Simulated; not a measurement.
# Li2O (Fm-3m): V_O-Pb_Li, q = +1

Wanted: the geometry of V_O-Pb_Li at charge +1 in Li2O (Fm-3m), and the states that it brings. We take a cell of 81 host atoms with 1 site emptied and Pb put on another atom's site.

Program: an electronic-structure code. Level of theory: plane-wave PAW DFT, PBEsol; relaxation and single points of a defect supercell at fixed charge in a uniform background. Results are calculated unless marked as measured.

## Step 1: Set-up

The cell holds 80 atoms: 53 Li, 26 O and 1 Pb. Its edges and angles: a = 9.712 Å, b = 9.712 Å, c = 9.712 Å, α = 60.0°, β = 60.0°, γ = 60.0°. It derives from Li2O (space group Fm-3m). Nearest the centre at fractional (0.625, 0.292, 0.625): Pb31 at 0.99 Å, Li62 at 1.90 Å, Li68 at 1.90 Å, Li44 at 1.90 Å, Li58 at 2.49 Å, O63 at 2.49 Å, Li40 at 2.49 Å, O45 at 2.49 Å. The cell carries charge +1.

Screening for the image-charge correction: ε∞ = 2.94, ε0 = 7.44, from a response run on this crystal (DFPT, PBEsol) at that run's own cell.

The cell's shortest repeat is 9.7 Å.

## Step 2: Relaxation, PBEsol

Random displacements of about 0.05 Å break the site symmetry at the start, so that the relaxation can reach a distorted minimum if there is one. Forces are taken at one point at (¼, ¼, ¼). The cell holds 1 electron fewer than the neutral one, with a uniform background that keeps it neutral on the whole.

qp1.relax/input.yaml

```yaml
crystal:
  lattice:
    - [0.0, 6.86718926, 6.86718926]
    - [6.86718926, 0.0, 6.86718926]
    - [6.86718926, 6.86718926, 0.0]
  atoms:
    - { symbol: Li, position: [0.25, 0.25, 0.25] }
    - { symbol: Li, position: [0.08333333, 0.08333333, 0.08333333] }
    - { symbol: O, position: [0.0, 0.0, 0.0] }
    - { symbol: Li, position: [0.25, 0.25, 0.58333333] }
    - { symbol: Li, position: [0.08333333, 0.08333333, 0.41666667] }
    - { symbol: O, position: [0.0, 0.0, 0.33333333] }
    - { symbol: Li, position: [0.25, 0.25, 0.91666667] }
    - { symbol: Li, position: [0.08333333, 0.08333333, 0.75] }
    - { symbol: O, position: [0.0, 0.0, 0.66666667] }
    - { symbol: Li, position: [0.25, 0.58333333, 0.25] }
    - { symbol: Li, position: [0.08333333, 0.41666667, 0.08333333] }
    - { symbol: O, position: [0.0, 0.33333333, 0.0] }
    - { symbol: Li, position: [0.25, 0.58333333, 0.58333333] }
    - { symbol: Li, position: [0.08333333, 0.41666667, 0.41666667] }
    - { symbol: O, position: [0.0, 0.33333333, 0.33333333] }
    - { symbol: Li, position: [0.25, 0.58333333, 0.91666667] }
    - { symbol: Li, position: [0.08333333, 0.41666667, 0.75] }
    - { symbol: O, position: [0.0, 0.33333333, 0.66666667] }
    - { symbol: Li, position: [0.25, 0.91666667, 0.25] }
    - { symbol: Li, position: [0.08333333, 0.75, 0.08333333] }
    - { symbol: O, position: [0.0, 0.66666667, 0.0] }
    - { symbol: Li, position: [0.25, 0.91666667, 0.58333333] }
    - { symbol: Li, position: [0.08333333, 0.75, 0.41666667] }
    - { symbol: O, position: [0.0, 0.66666667, 0.33333333] }
    - { symbol: Li, position: [0.25, 0.91666667, 0.91666667] }
    - { symbol: Li, position: [0.08333333, 0.75, 0.75] }
    - { symbol: O, position: [0.0, 0.66666667, 0.66666667] }
    - { symbol: Li, position: [0.58333333, 0.25, 0.25] }
    - { symbol: Li, position: [0.41666667, 0.08333333, 0.08333333] }
    - { symbol: O, position: [0.33333333, 0.0, 0.0] }
    - { symbol: Pb, position: [0.58333333, 0.25, 0.58333333] }
    - { symbol: Li, position: [0.41666667, 0.08333333, 0.41666667] }
    - { symbol: O, position: [0.33333333, 0.0, 0.33333333] }
    - { symbol: Li, position: [0.58333333, 0.25, 0.91666667] }
    - { symbol: Li, position: [0.41666667, 0.08333333, 0.75] }
    - { symbol: O, position: [0.33333333, 0.0, 0.66666667] }
    - { symbol: Li, position: [0.58333333, 0.58333333, 0.25] }
    - { symbol: Li, position: [0.41666667, 0.41666667, 0.08333333] }
    - { symbol: O, position: [0.33333333, 0.33333333, 0.0] }
    - { symbol: Li, position: [0.58333333, 0.58333333, 0.58333333] }
    - { symbol: Li, position: [0.41666667, 0.41666667, 0.41666667] }
    - { symbol: O, position: [0.33333333, 0.33333333, 0.33333333] }
    - { symbol: Li, position: [0.58333333, 0.58333333, 0.91666667] }
    - { symbol: Li, position: [0.41666667, 0.41666667, 0.75] }
    - { symbol: O, position: [0.33333333, 0.33333333, 0.66666667] }
    - { symbol: Li, position: [0.58333333, 0.91666667, 0.25] }
    - { symbol: Li, position: [0.41666667, 0.75, 0.08333333] }
    - { symbol: O, position: [0.33333333, 0.66666667, 0.0] }
    - { symbol: Li, position: [0.58333333, 0.91666667, 0.58333333] }
    - { symbol: Li, position: [0.41666667, 0.75, 0.41666667] }
    - { symbol: O, position: [0.33333333, 0.66666667, 0.33333333] }
    - { symbol: Li, position: [0.58333333, 0.91666667, 0.91666667] }
    - { symbol: Li, position: [0.41666667, 0.75, 0.75] }
    - { symbol: O, position: [0.33333333, 0.66666667, 0.66666667] }
    - { symbol: Li, position: [0.91666667, 0.25, 0.25] }
    - { symbol: Li, position: [0.75, 0.08333333, 0.08333333] }
    - { symbol: O, position: [0.66666667, 0.0, 0.0] }
    - { symbol: Li, position: [0.91666667, 0.25, 0.58333333] }
    - { symbol: Li, position: [0.75, 0.08333333, 0.41666667] }
    - { symbol: O, position: [0.66666667, 0.0, 0.33333333] }
    - { symbol: Li, position: [0.91666667, 0.25, 0.91666667] }
    - { symbol: Li, position: [0.75, 0.08333333, 0.75] }
    - { symbol: O, position: [0.66666667, 0.0, 0.66666667] }
    - { symbol: Li, position: [0.91666667, 0.58333333, 0.25] }
    - { symbol: Li, position: [0.75, 0.41666667, 0.08333333] }
    - { symbol: O, position: [0.66666667, 0.33333333, 0.0] }
    - { symbol: Li, position: [0.91666667, 0.58333333, 0.58333333] }
    - { symbol: Li, position: [0.75, 0.41666667, 0.41666667] }
    - { symbol: O, position: [0.66666667, 0.33333333, 0.33333333] }
    - { symbol: Li, position: [0.91666667, 0.58333333, 0.91666667] }
    - { symbol: Li, position: [0.75, 0.41666667, 0.75] }
    - { symbol: Li, position: [0.91666667, 0.91666667, 0.25] }
    - { symbol: Li, position: [0.75, 0.75, 0.08333333] }
    - { symbol: O, position: [0.66666667, 0.66666667, 0.0] }
    - { symbol: Li, position: [0.91666667, 0.91666667, 0.58333333] }
    - { symbol: Li, position: [0.75, 0.75, 0.41666667] }
    - { symbol: O, position: [0.66666667, 0.66666667, 0.33333333] }
    - { symbol: Li, position: [0.91666667, 0.91666667, 0.91666667] }
    - { symbol: Li, position: [0.75, 0.75, 0.75] }
    - { symbol: O, position: [0.66666667, 0.66666667, 0.66666667] }
  host:
    repeats: [3, 3, 3]
    atoms:
      - { symbol: Li, position: [0.75, 0.75, 0.75] }
      - { symbol: Li, position: [0.25, 0.25, 0.25] }
      - { symbol: O, position: [0.0, 0.0, 0.0] }
total_charge: 1
basis:
  ecutwfc: 420
  xc_grid: 2
hamiltonian:
  xc: pbesol
  pseudopotentials: { kind: paw, paw: { folder: soft_1 }, xc_functional: pbe }
kpoints:
  mp_grid: { grid: [1, 1, 1], shift: [0.25, 0.25, 0.25] }
scf:
  occupations: { method: fixed }
  max_iter: 60
output:
  forces: true
  charged_corrections:
    epsilon: 2.94
    static_epsilon: 7.44
    defect_position: [0.625, 0.291667, 0.625]
relax:
  f_tol: 0.02
  max_steps: 80
  random_displacement: { amplitude: 0.05, seed: 6908 }
checkpoint:
  write: "../qp1.relax.run"
  compress: false
  write_wavefunctions: true
  write_every: 100000
```

On the command line:

```console
$ dft run input.yaml --threads 4 --pin off --max-ram 7536MiB --backend cpu --events-out ev --progress --plain --runs-dir out
```

Numbers of over 12 decimals in the logs are rounded to 6 here.

Output:

```text
[... repeated set-up lines and file paths are left out, and long positions are rounded to six places ...]
Engine: dft, aarch64-unknown-linux-gnu
Pseudopotentials: kind: paw
Pseudopotential: Li, paw, valence charge 3, recommended cutoff 420 eV (normal), soft_1/Li.paw
Pseudopotential: O, paw, valence charge 6, recommended cutoff 420 eV (normal), soft_1/O.paw
Pseudopotential: Pb, paw, valence charge 14, recommended cutoff 420 eV (normal), soft_1/Pb.paw
Functional definition: PBEsol
  exchange = pbesol_x
  correlation = pbesol_c
Crystal: 80 atoms, lattice volume = 647.690 Å³
Basis set: ecut = 420 eV, 12627 PW (Γ), exchange–correlation on 144×144×144 points (8 copies of the dense FFT grid, shifted against one another)
Bands: 244, of which v1, the nominal top of the filled ones, is band 164 counted from 1 (163 counted from 0)
Symmetry: 1 space group operations
k-points: 1
Non-local potential: Li, projectors of the file, l = 0: 3, l = 1: 2, l = 2: 1
Non-local potential: O, projectors of the file, l = 0: 2, l = 1: 2, l = 2: 1
Non-local potential: Pb, projectors of the file, l = 0: 2, l = 1: 2, l = 2: 2, l = 3: 1
PAW form: soft (Blöchl's): semilocal exchange-correlation on the pseudo side does not see the compensation charge
PAW frozen core: O, regenerated for the run's functional, and the local potential with it (the file was generated under x = pbe(κ = 0.804, μ = 0.219515), c = pbe(β = 0.066725))
PAW frozen core: Pb, regenerated for the run's functional, and the local potential with it (the file was generated under x = pbe(κ = 0.804, μ = 0.219515), c = pbe(β = 0.066725))
PAW one-centre angular grid: Li, 110 points (default); XC on 64 Gauss nodes
PAW one-centre angular grid: O, 110 points (default); XC on 64 Gauss nodes
PAW one-centre angular grid: Pb, 590 points (default); XC on 64 Gauss nodes
Initial density: superposition of atomic densities (chi_scale 0.1, normalization cell, long waves kept (reshape's long-wave potential 0.17 eV rms))
Initial wavefunctions: pseudopotential atomic-orbital guess
Functional: x = pbesol(κ = 0.804, μ = 0.123457), c = pbesol(β = 0.046)
SCF iter   1: F=—  HF=-37172.322899 eV  |F-HF|=—  |Δ(HF+E_count)|=         —  Δρ=5.13e-2  dr2=1.59e1  ethr=3.10e-3  ⟨swp⟩=5.0  Hψ=753  notcnv=0  defer=75
preconditioner: auto → Resta (q_TF=auto, 2.436 Å⁻¹)  ε∞=2.9  [insulator: Δε(μ)=1.538 eV  Ē_g=15.787 eV  n_scr=168 (ndim 8)  ℏωp=21.7 eV  f_vac=0.000  ε∞_Penn≈2.9]
SCF iter   2: F=—  HF=-37171.487435 eV  |F-HF|=—  |Δ(HF+E_count)|=   8.35e-1  Δρ=2.96e-2  dr2=4.35e0  ethr=3.10e-3  ⟨swp⟩=3.0  Hψ=358  notcnv=0  defer=77
SCF iter   3: F=—  HF=-37172.390317 eV  |F-HF|=—  |Δ(HF+E_count)|=   9.03e-1  Δρ=1.69e-2  dr2=1.91e0  ethr=1.33e-3  ⟨swp⟩=3.0  Hψ=367  notcnv=0  defer=77
SCF iter   4: F=—  HF=-37172.116117 eV  |F-HF|=—  |Δ(HF+E_count)|=   2.74e-1  Δρ=3.96e-3  dr2=1.10e-1  ethr=5.82e-4  ⟨swp⟩=4.0  Hψ=365  notcnv=0  defer=78
SCF iter   5: F=—  HF=-37172.119075 eV  |F-HF|=—  |Δ(HF+E_count)|=   2.96e-3  Δρ=1.23e-3  dr2=8.31e-3  ethr=3.37e-5  ⟨swp⟩=3.0  Hψ=366  notcnv=0  defer=78
SCF iter   6: F=—  HF=-37172.124940 eV  |F-HF|=—  |Δ(HF+E_count)|=   5.86e-3  Δρ=8.60e-4  dr2=3.73e-3  ethr=2.53e-6  ⟨swp⟩=3.0  Hψ=284  notcnv=0  defer=78
SCF iter   7: F=—  HF=-37172.124800 eV  |F-HF|=—  |Δ(HF+E_count)|=   1.39e-4  Δρ=1.78e-4  dr2=1.86e-4  ethr=1.14e-6  ⟨swp⟩=3.0  Hψ=284  notcnv=0  defer=78
SCF iter   8: F=—  HF=-37172.124880 eV  |F-HF|=—  |Δ(HF+E_count)|=   7.96e-5  Δρ=9.37e-5  dr2=5.12e-5  ethr=5.67e-8  ⟨swp⟩=3.0  Hψ=360  notcnv=0  defer=78
SCF iter   9: F=-37172.124876 eV  HF=-37172.124879 eV  |F-HF|=2.37e-6  |Δ(HF+E_count)|=   1.01e-6  Δρ=2.83e-5  dr2=6.07e-6  ethr=3.05e-9  ⟨swp⟩=4.0  Hψ=793  notcnv=0
SCF 1 converged in 9 iterations: F = -37172.124876 eV  dr2 = 6.07e-6
  greatest PAW one-centre occupation: 1.000 electrons in one spin orbital (limit 2), on the Li atom at site 58 (counted from 0), in its partial waves of l = 0
relax step   1: F+E_penalty+E_count = -37172.12487639 eV  Δ(F+E_penalty+E_count) = +0.000e0 eV  max|allowed force component| = 6.897e0 eV/Å  Δτ_max = 0.0000 Å  (9 SCF iters, dr2 threshold 1.00e-5 eV, accepted)
[... the SCF cycles and remarks between the steps are left out from here to the last step ...]
relax step   2: F+E_penalty+E_count = -37176.19274408 eV  Δ(F+E_penalty+E_count) = -4.068e0 eV  max|allowed force component| = 1.745e0 eV/Å  Δτ_max = 0.1928 Å  (7 SCF iters, dr2 threshold 1.00e-4 eV, accepted)
relax step   3: F+E_penalty+E_count = -37177.43266901 eV  Δ(F+E_penalty+E_count) = -1.240e0 eV  max|allowed force component| = 5.284e-1 eV/Å  Δτ_max = 0.2000 Å  (7 SCF iters, dr2 threshold 1.00e-4 eV, accepted)
relax step   4: F+E_penalty+E_count = -37177.32101771 eV  Δ(F+E_penalty+E_count) = +1.117e-1 eV  max|allowed force component| = 7.232e-1 eV/Å  Δτ_max = 0.2000 Å  (7 SCF iters, dr2 threshold 1.79e-5 eV, rejected (line search))
relax step   5: F+E_penalty+E_count = -37177.63646810 eV  Δ(F+E_penalty+E_count) = -2.038e-1 eV  max|allowed force component| = 1.139e-1 eV/Å  Δτ_max = 0.1000 Å  (9 SCF iters, accepted)
relax step   6: F+E_penalty+E_count = -37177.64320690 eV  Δ(F+E_penalty+E_count) = -6.739e-3 eV  max|allowed force component| = 5.113e-2 eV/Å  Δτ_max = 0.0602 Å  (7 SCF iters, dr2 threshold 8.11e-7 eV, accepted)
SCF iter   1: F=—  HF=-37177.644316 eV  |F-HF|=—  |Δ(HF+E_count)|=         —  Δρ=7.67e-4  dr2=2.81e-3  ethr=1.11e-5  ⟨swp⟩=6.0  Hψ=423  notcnv=0  defer=78
SCF iter   2: F=—  HF=-37177.644490 eV  |F-HF|=—  |Δ(HF+E_count)|=   1.74e-4  Δρ=4.01e-4  dr2=5.95e-4  ethr=8.57e-7  ⟨swp⟩=2.0  Hψ=254  notcnv=0  defer=78
SCF iter   3: F=—  HF=-37177.644665 eV  |F-HF|=—  |Δ(HF+E_count)|=   1.75e-4  Δρ=1.67e-4  dr2=1.48e-4  ethr=1.81e-7  ⟨swp⟩=2.0  Hψ=334  notcnv=0  defer=76
SCF iter   4: F=—  HF=-37177.644655 eV  |F-HF|=—  |Δ(HF+E_count)|=   1.06e-5  Δρ=4.39e-5  dr2=1.08e-5  ethr=4.53e-8  ⟨swp⟩=2.0  Hψ=281  notcnv=0  defer=74
SCF iter   5: F=—  HF=-37177.645176 eV  |F-HF|=—  |Δ(HF+E_count)|=   5.21e-4  Δρ=1.84e-5  dr2=1.94e-6  ethr=3.30e-9  ⟨swp⟩=2.0  Hψ=281  notcnv=0  defer=74
SCF iter   6: F=—  HF=-37177.645176 eV  |F-HF|=—  |Δ(HF+E_count)|=   1.60e-7  Δρ=7.04e-6  dr2=2.68e-7  ethr=5.92e-10  ⟨swp⟩=2.0  Hψ=281  notcnv=0  defer=74
SCF iter   7: F=-37177.645176 eV  HF=-37177.645176 eV  |F-HF|=2.80e-9  |Δ(HF+E_count)|=   5.76e-8  Δρ=2.08e-6  dr2=2.24e-8  ethr=3.05e-11  ⟨swp⟩=4.0  Hψ=656  notcnv=0
SCF 7 converged in 7 iterations: F = -37177.645176 eV  dr2 = 2.24e-8
relax step   7: F+E_penalty+E_count = -37177.64517590 eV  Δ(F+E_penalty+E_count) = -1.969e-3 eV  max|allowed force component| = 9.375e-3 eV/Å  Δτ_max = 0.0134 Å  (7 SCF iters, accepted)
NSCF: frozen V_eff on 1 k-points
the band table was solved once a step of the walk had ended and its energy, with any forces and stress, was formed, with the checks that follow a solve (1197 applications of the Hamiltonian). They found nothing against the state; [...]
SCF converged after 7 iterations
Free energy (F): -37177.645176 eV
Harris-Foulkes:  -37177.645176 eV  (|F-HF|=2.80e-9)
Internal energy: -37177.645176 eV  (E = F + TS)
E sigma→0 (E₀):  -37177.645176 eV
Fermi energy:    5.951098 eV
--- Per-component energies (eV) ---
  E_band       = -4490.307862
  E_kinetic    = 5645.255309
  E_local      = -16195.364711  (includes V_loc(G=0)·N_el)
  E_nonlocal   = 664.691609
  E_hartree    = 5424.838372
  E_xc         = -2564.766952
  E_vxc        = -3177.420962  (∫ρ·V_xc dr)
  E_paw        = -15528.626950  (= ΣΔE_a)
  E_vpaw       = -2277.185738  (= ΣTr[D̂ρ^β])
  E_aug_tail   = 0.035203  (compensation charges beyond the density's cutoff)
  E_ewald      = -14624.686712
  E_core_change = 0.979656  (= ΣΔE_core)
  E_smearing   = -0.000000  (= −TS)
  E_closure    = 0.000000  (closes the sum)
  E_deformation_potential = 18.112624  (in the stress; not in F)
  Σ components = -37177.645176   (vs F -37177.645176, Δ=0.00e0)
--- Forces (eV/Å), atoms counted from 1 ---
  atom   1  Li     0.00079637     0.00061201    -0.00116166
  atom   2  Li    -0.00039752     0.00092717    -0.00027922
  [... 28 atoms left out ...]
  atom  31  Pb    -0.00005204     0.00101459     0.00114193
  [... 2 atoms left out ...]
  atom  34  Li     0.00015202     0.00019007    -0.00653884
  [... 5 atoms left out ...]
  atom  40  Li    -0.00020350    -0.00592867     0.00039112
  [... 3 atoms left out ...]
  atom  44  Li    -0.00092420    -0.00329935    -0.00287416
  atom  45  O     -0.00931645     0.00757976     0.00469379
  [... 12 atoms left out ...]
  atom  58  Li    -0.00937506     0.00070671    -0.00037872
  [... 3 atoms left out ...]
  atom  62  Li    -0.00179276    -0.00648512    -0.00420692
  atom  63  O      0.00118494    -0.00291983     0.00296495
  [... 4 atoms left out ...]
  atom  68  Li    -0.00074730    -0.00587458    -0.00443369
  atom  69  O      0.00248051     0.00406660    -0.00528256
  [... 11 atoms left out ...]
  max |Σ_I F_I| component: 3.26e-5 eV/Å
--- Charged-cell corrections in eV (Makov–Payne, q = +1.000 e, ε = 7.440) ---
  F (periodic)     = -37177.645176  (uncorrected; the corrections below are reported, never added to it)
  E_corr1          = +0.323047  (monopole, q²α_M/2εL)
  F Makov-Payne    = -37177.322129  (F + E_corr1; no measured alignment; for a localised charge, not one spread in a band: unchecked)
  no potential alignment in this run, which stands beside a crystal: run the host's input off dft write-host-input, and read the two finished runs by dft place-levels (neither reads a slab, a wire or a sheet, whose cell leaves a vacuum)
--- Band table (eV) ---
  k-point 0: bands = ["-39.0734", "-39.0634", "-39.0617", "-38.9095", [... 236 left out ...] "16.4867", "16.5616", "16.6085", "16.6199"]
--- Relaxed structure (7 steps of the walk, 6 accepted, 0 SCFs on fresh bases) ---
  F+E_penalty+E_count = -37177.64517590 eV   max|allowed force component| = 9.375e-3 eV/Å
  atoms:
    - { symbol: Li, position: [0.252008, 0.247668, 0.252423] }
    - { symbol: Li, position: [0.083373, 0.079678, 0.083613] }
    [... 28 atoms left out ...]
    - { symbol: Pb, position: [0.587082, 0.254139, 0.587571] }
    [... 2 atoms left out ...]
    - { symbol: Li, position: [0.577665, 0.244533, 0.927788] }
    [... 5 atoms left out ...]
    - { symbol: Li, position: [0.577638, 0.594269, 0.578074] }
    [... 3 atoms left out ...]
    - { symbol: Li, position: [0.366021, 0.440632, 0.773792] }
    - { symbol: O, position: [0.294789, 0.355927, 0.687831] }
    [... 12 atoms left out ...]
    - { symbol: Li, position: [0.927378, 0.244591, 0.578073] }
    [... 3 atoms left out ...]
    - { symbol: Li, position: [0.773454, 0.032943, 0.774102] }
    - { symbol: O, position: [0.687452, -0.038066, 0.689126] }
    [... 4 atoms left out ...]
    - { symbol: Li, position: [0.773831, 0.440239, 0.366462] }
    - { symbol: O, position: [0.688872, 0.354335, 0.295441] }
    [... 11 atoms left out ...]
```

Elapsed: 47 s, on 4 threads of Arm Neoverse V2, shared host; peak memory 1.3 GiB; 3 min of CPU time.

Step by step:

```
step  energy less that of the first step (eV)  largest force component (eV/Å)
   1                                   0.0000                          6.8971
   2                                  -4.0679                          1.7453
   3                                  -5.3078                          0.5284
   4                                  -5.1961                          0.7232
   5                                  -5.5116                          0.1139
   6                                  -5.5183                          0.0511
   7                                  -5.5203                          0.0094
```

Relaxation step 4 was tried and not accepted.

The atoms that moved most (Å, from the sites as typed, ahead of the random displacement, the mean shift of all atoms taken out):

| atom | dx | dy | dz | length |
| --- | --- | --- | --- | --- |
| Li44 | 0.326 | -0.185 | -0.183 | 0.417 |
| Li68 | -0.185 | -0.182 | 0.326 | 0.417 |
| Li62 | -0.183 | 0.325 | -0.185 | 0.416 |
| O45 | 0.298 | -0.120 | -0.109 | 0.340 |
| O69 | -0.118 | -0.109 | 0.297 | 0.338 |
| O63 | -0.109 | 0.296 | -0.118 | 0.337 |
| Li41 | 0.020 | -0.185 | -0.005 | 0.186 |
| Li35 | -0.006 | 0.020 | -0.184 | 0.186 |

The largest force component ends at 0.0094 eV/Å, within the tolerance of 0.02 eV/Å. The energy fell by 5.52 eV, counted from the randomly displaced start.

Neighbours of the ideal centre at the end:

```
atom  distance (Å)
Pb31         0.895
Li68         2.304
Li62         2.306
Li44         2.307
Li58         2.563
Li40         2.564
Li34         2.565
 O69         2.728
 O63         2.730
 O45         2.733
```

(Part 1 of 2 ends here.)

[Logs are printed without paths, hosts, clocks, repeated set-up lines and the standing remarks that a program may print on its own settings, such as how far it seeks lower states.]

[Hosts, paths, dates, database ids (printed as entryN), source tags and the programs' standing remarks are cut or masked in the printed files.]

[A defect's name tells the site on which it was built; relaxed atoms can leave that site.]

[For some hosts the program warned that the k-mesh of the response run may be too coarse for force constants and the static dielectric constant; such warnings are not shown here.]
